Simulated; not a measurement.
# The vacancy V_O in ZnO (P6_3mc) at charge +2, part 2 of 2

One charge state (+2) of a vacancy in ZnO (P6_3mc), run in a cell of 128 host atoms with 1 O taken out.

Plane-wave PAW DFT, PBEsol and HSE06 form with 0.375 exact exchange; relaxation and single points of a defect supercell at fixed charge in a uniform background.

So far. Step 3 (Levels and charges at this geometry): Under PBEsol at the first k-point of a 2×2×2 shifted mesh, the highest filled state is spread over 66 of 127 atoms, and the lowest empty one, 1.82 eV above it, is spread over 71 of 127 atoms.

**5. Levels and charges at this geometry**

Level of this step: plane-wave PAW DFT, HSE06 form with 0.375 exact exchange; single point of a supercell at fixed charge in a uniform background; PAW set soft_1.

This run also reports how far each state near the gap is spread.

qp2.hyb/input.yaml

```yaml
crystal:
  checkpoint: "../qp2.hrelax.run"
  host: checkpoint
total_charge: 2
basis:
  ecutwfc: 420
  xc_grid: 2
hamiltonian:
  xc: { preset: hse06, exx: 0.375 }
  pseudopotentials: { kind: paw, paw: { folder: soft_1 } }
kpoints:
  mp_grid: { grid: [1, 1, 1] }
scf:
  occupations: { method: fixed }
  max_iter: 100
output:
  forces: true
  charged_corrections:
    epsilon: [5.34, 5.34, 5.37]
    static_epsilon: [10.32, 10.32, 11.31]
    defect_position: [0.553433, 0.386766, 0.5]
  eigenvalues: true
  eigenstates: { localisation: true }
checkpoint:
  read: "../qp2.hrelax.run"
  write: "../qp2.hyb.run"
  compress: false
  write_wavefunctions: false
  write_every: 100000
```

Run with:

```sh
dft run input.yaml --threads 32 --pin off --max-ram 84787MiB --backend cuda --events-out ev --progress --plain --runs-dir out --max-vram 78GiB
```

Numbers of over 12 decimals in the logs are rounded to 6 here.

The log of the run:

```text
[...]
Warning: the atoms were moved onto the symmetric positions of the space group found under crystal.symmetry.tolerance 1.0e-5 (fractional; [...]
Warning: checkpoint.read: the run can stay near the saved state's solution: 66 site(s) moved relative to the saved geometry (max |Δs| = 3.433e-6 fractional); [...]
[...]
Crystal: 127 atoms, lattice volume = 1528.459 Å³
Basis set: ecut = 420 eV, 29931 PW (Γ), exchange–correlation on 216×216×180 points (8 copies of the dense FFT grid, shifted against one another)
Bands: 699, of which v1, the nominal top of the filled ones, is band 572 counted from 1 (571 counted from 0)
Symmetry: 2 space group operations
[...]
k-points: 1
[...]
SCF iter   7: F=-248204.497383 eV  HF=-248204.497436 eV  |Δ(HF+E_count)|=   1.08e-5  Δρ=8.35e-5  dr2=5.09e-5  Hψ=2095
[...]
SCF iter   2: F=—  HF=-248197.587189 eV  |Δ(HF+E_count)|=   6.52e-9  Δρ=1.51e-6  dr2=5.53e-8  Hψ=2543
SCF iter   3: F=-248197.587189 eV  HF=-248197.587189 eV  |Δ(HF+E_count)|=   2.13e-7  Δρ=1.51e-6  dr2=3.26e-8 sched 1.92e-12)  Hψ=2503  reapply=1
SCF 4 converged in 3 iterations: F = -248197.587189 eV  dr2 = 3.26e-8
[...]
the search or the solves at the SCF's close seem to have found levels that the self-consistency loop had missed (the run counts 1). By its estimate they hold under 1e-12 electrons; where the run keeps them, the occupations were computed again with them
[...]
Free energy (F): -248197.587189 eV
[...]
Internal energy: -248197.587189 eV  (E = F + TS)
E sigma→0 (E₀):  -248197.587189 eV
Fermi energy:    5.174453 eV
[...]
--- Forces (eV/Å), atoms counted from 1 ---
  atom   1  Zn    -0.00040295    -0.00031272    -0.00141264
  atom   2  Zn     0.00117868    -0.00003438    -0.00255523
  [... 4 atoms left out ...]
  [... 121 more lines of this table ...]
  max |Σ_I F_I| component: 8.77e-5 eV/Å
[...]
--- Band table (eV) ---
[...]
```

Run time: 21 s. Hardware: 1 × NVIDIA GB200 with 32 threads of Arm Neoverse V2, shared host; peak memory 3.3 GiB; 1.7 min of CPU time.

Under HSE06 form with 0.375 exact exchange at the zone centre alone, the highest filled state is spread over 80 of 127 atoms, and the lowest empty one, 3.29 eV above it, is spread over 103 of 127 atoms.

**6. Single point on the relaxed structure**

The energy is taken again at one point at (¼, ¼, ¼), on the same structure.

The sampling is now one point at (¼, ¼, ¼).

qp2.hybq/input.yaml, as its differences from qp2.hyb/input.yaml of step 5:

```diff
@@ -11,3 +11,3 @@
 kpoints:
-  mp_grid: { grid: [1, 1, 1] }
+  mp_grid: { grid: [1, 1, 1], shift: [0.25, 0.25, 0.25] }
 scf:
@@ -22,6 +22,5 @@
   eigenvalues: true
-  eigenstates: { localisation: true }
 checkpoint:
   read: "../qp2.hrelax.run"
-  write: "../qp2.hyb.run"
+  write: "../qp2.hybq.run"
   compress: false
```

The log of the run:

```text
[...]
Warning: kpoints.mp_grid.shift: disabling space-group detection — at a shift other than 0 and half a step a hybrid functional's run that is held to the crystal's symmetry can end above its lowest state, and by default nothing tells of it, so the full k-mesh [...]
[...]
Crystal: 127 atoms, lattice volume = 1528.459 Å³
Basis set: ecut = 420 eV, 29931 PW (Γ), exchange–correlation on 216×216×180 points (8 copies of the dense FFT grid, shifted against one another)
Bands: 699, of which v1, the nominal top of the filled ones, is band 572 counted from 1 (571 counted from 0)
Symmetry: 1 space group operations
k-points: 1
[...]
Stability of the state it starts from, as read at its close in the unpolarized treatment: not read, because the functional holds exact exchange (a hybrid, or Hartree-Fock), whose exchange loop this test does not read (fock_operator)
[...]
hybrid outer 1: dexx = +2.589e0 eV, tail = 1.22e-2 eV
[...]
SCF iter   1: F=—  HF=-248198.188850 eV  |Δ(HF+E_count)|=         —  Δρ=2.85e-4  dr2=8.33e-4  Hψ=1671
[...]
SCF iter   9: F=-248198.189452 eV  HF=-248198.189452 eV  |Δ(HF+E_count)|=   8.67e-9  Δρ=3.89e-7  dr2=8.82e-9 sched 1.52e-12)  Hψ=1538
SCF 3 converged in 9 iterations: F = -248198.189452 eV  dr2 = 8.82e-9
[...]
SCF 4 converged in 2 iterations: F = -248198.189397 eV  dr2 = 6.85e-8
[...]
Free energy (F): -248198.189397 eV
[...]
Internal energy: -248198.189397 eV  (E = F + TS)
E sigma→0 (E₀):  -248198.189397 eV
Fermi energy:    5.056145 eV
[...]
--- Forces (eV/Å), atoms counted from 1 ---
  atom   1  Zn    -0.00001029     0.00243752    -0.00081256
  atom   2  Zn    -0.00422848     0.00346883    -0.00222565
  [... 4 atoms left out ...]
  [... 121 more lines of this table ...]
  max |Σ_I F_I| component: 3.37e-4 eV/Å
[...]
--- Band table (eV) ---
[...]
```

It took 30 s on 1 × NVIDIA GB200 with 32 threads; peak memory 6 GiB.

Under HSE06 form with 0.375 exact exchange at one point at (¼, ¼, ¼) the largest force component on this structure is 0.02 eV/Å. Filled and empty levels lie 4.25 eV apart.

From the caveats of place-levels on the HSE06 form with 0.375 exact exchange run of this state at one point at (¼, ¼, ¼), each cut to its opening words:

- charge +2: how wide its charge is, is not read beside other atoms or cores, and a band state would take no correction
- charge +2: its displacements don't fall off away from the defect: farther atoms stand 0.017 Å off the host's places

**7. Results**

```
charge                                                                                              : +2
total moment                                                                                        : none, the run has no spin polarisation
energy gained in the first finished relaxation of this state as set up                              : 2.95 eV, from the randomly displaced start
largest displacement from the ideal sites (HSE06 form with 0.375 exact exchange)                    : 0.59 Å, counted against the far atoms
atoms nearest to the centre (HSE06 form with 0.375 exact exchange)                                  : Zn 2.46, Zn 2.46, Zn 2.46, Zn 2.57, O 3.22, O 3.22, O 3.23, O 3.23, O 3.24, O 3.24, Zn 3.25, O 3.26, O 3.26, O 3.26 Å
correction by place-levels, image charge and alignment (HSE06 form with 0.375 exact exchange)       : 0.57 eV
highest filled state at the first k-point (PBEsol, 2×2×2 shifted mesh)                              : spread over 66 of 127 atoms
lowest empty state at the first k-point (PBEsol, 2×2×2 shifted mesh)                                : 1.82 eV above it, spread over 71 of 127 atoms
highest filled state at the first k-point (HSE06 form with 0.375 exact exchange, zone centre alone) : spread over 80 of 127 atoms
lowest empty state at the first k-point (HSE06 form with 0.375 exact exchange, zone centre alone)   : 3.29 eV above it, spread over 103 of 127 atoms
```

At charge +2 the cell relaxes by 2.95 eV from its start (a figure that depends in part on that start) in its first finished relaxation; after the last one (HSE06 form with 0.375 exact exchange) atoms stand up to 0.59 Å from the ideal sites; at the first k-point (PBEsol, 2×2×2 shifted mesh) the highest filled state is spread over 66 of 127 atoms and the lowest empty one lies 1.82 eV above it. place-levels (HSE06 form with 0.375 exact exchange) holds charge +2 at 0 μB, and puts (+2/+1) at 2.68 eV (no change of the lowest state) above the valence top, with a gap of 3.40 eV. The energy fell by 2.949 eV from the randomly displaced start; against the sites as typed, Zn20 ends farthest off, by 0.53 Å, once the mean shift is taken out. Under HSE06 form with 0.375 exact exchange, from the first step to the last the energy fell by 0.018 eV, and the largest move was 0.06 Å (Zn20). Keep in mind (HSE06 form with 0.375 exact exchange results): sampling at the zone centre alone can move energies of charged and open-shell states by tenths of an eV or more in cells of this size.

[Logs are printed without paths, hosts, clocks, repeated set-up lines and the standing remarks that a program may print on its own settings, such as how far it seeks lower states.]

[Hosts, paths, dates, database ids (printed as entryN), source tags and the programs' standing remarks are cut or masked in the printed files.]

[A defect's name tells the site on which it was built; relaxed atoms can leave that site.]

[For some hosts the program warned that the k-mesh of the response run may be too coarse for force constants and the static dielectric constant; such warnings are not shown here.]
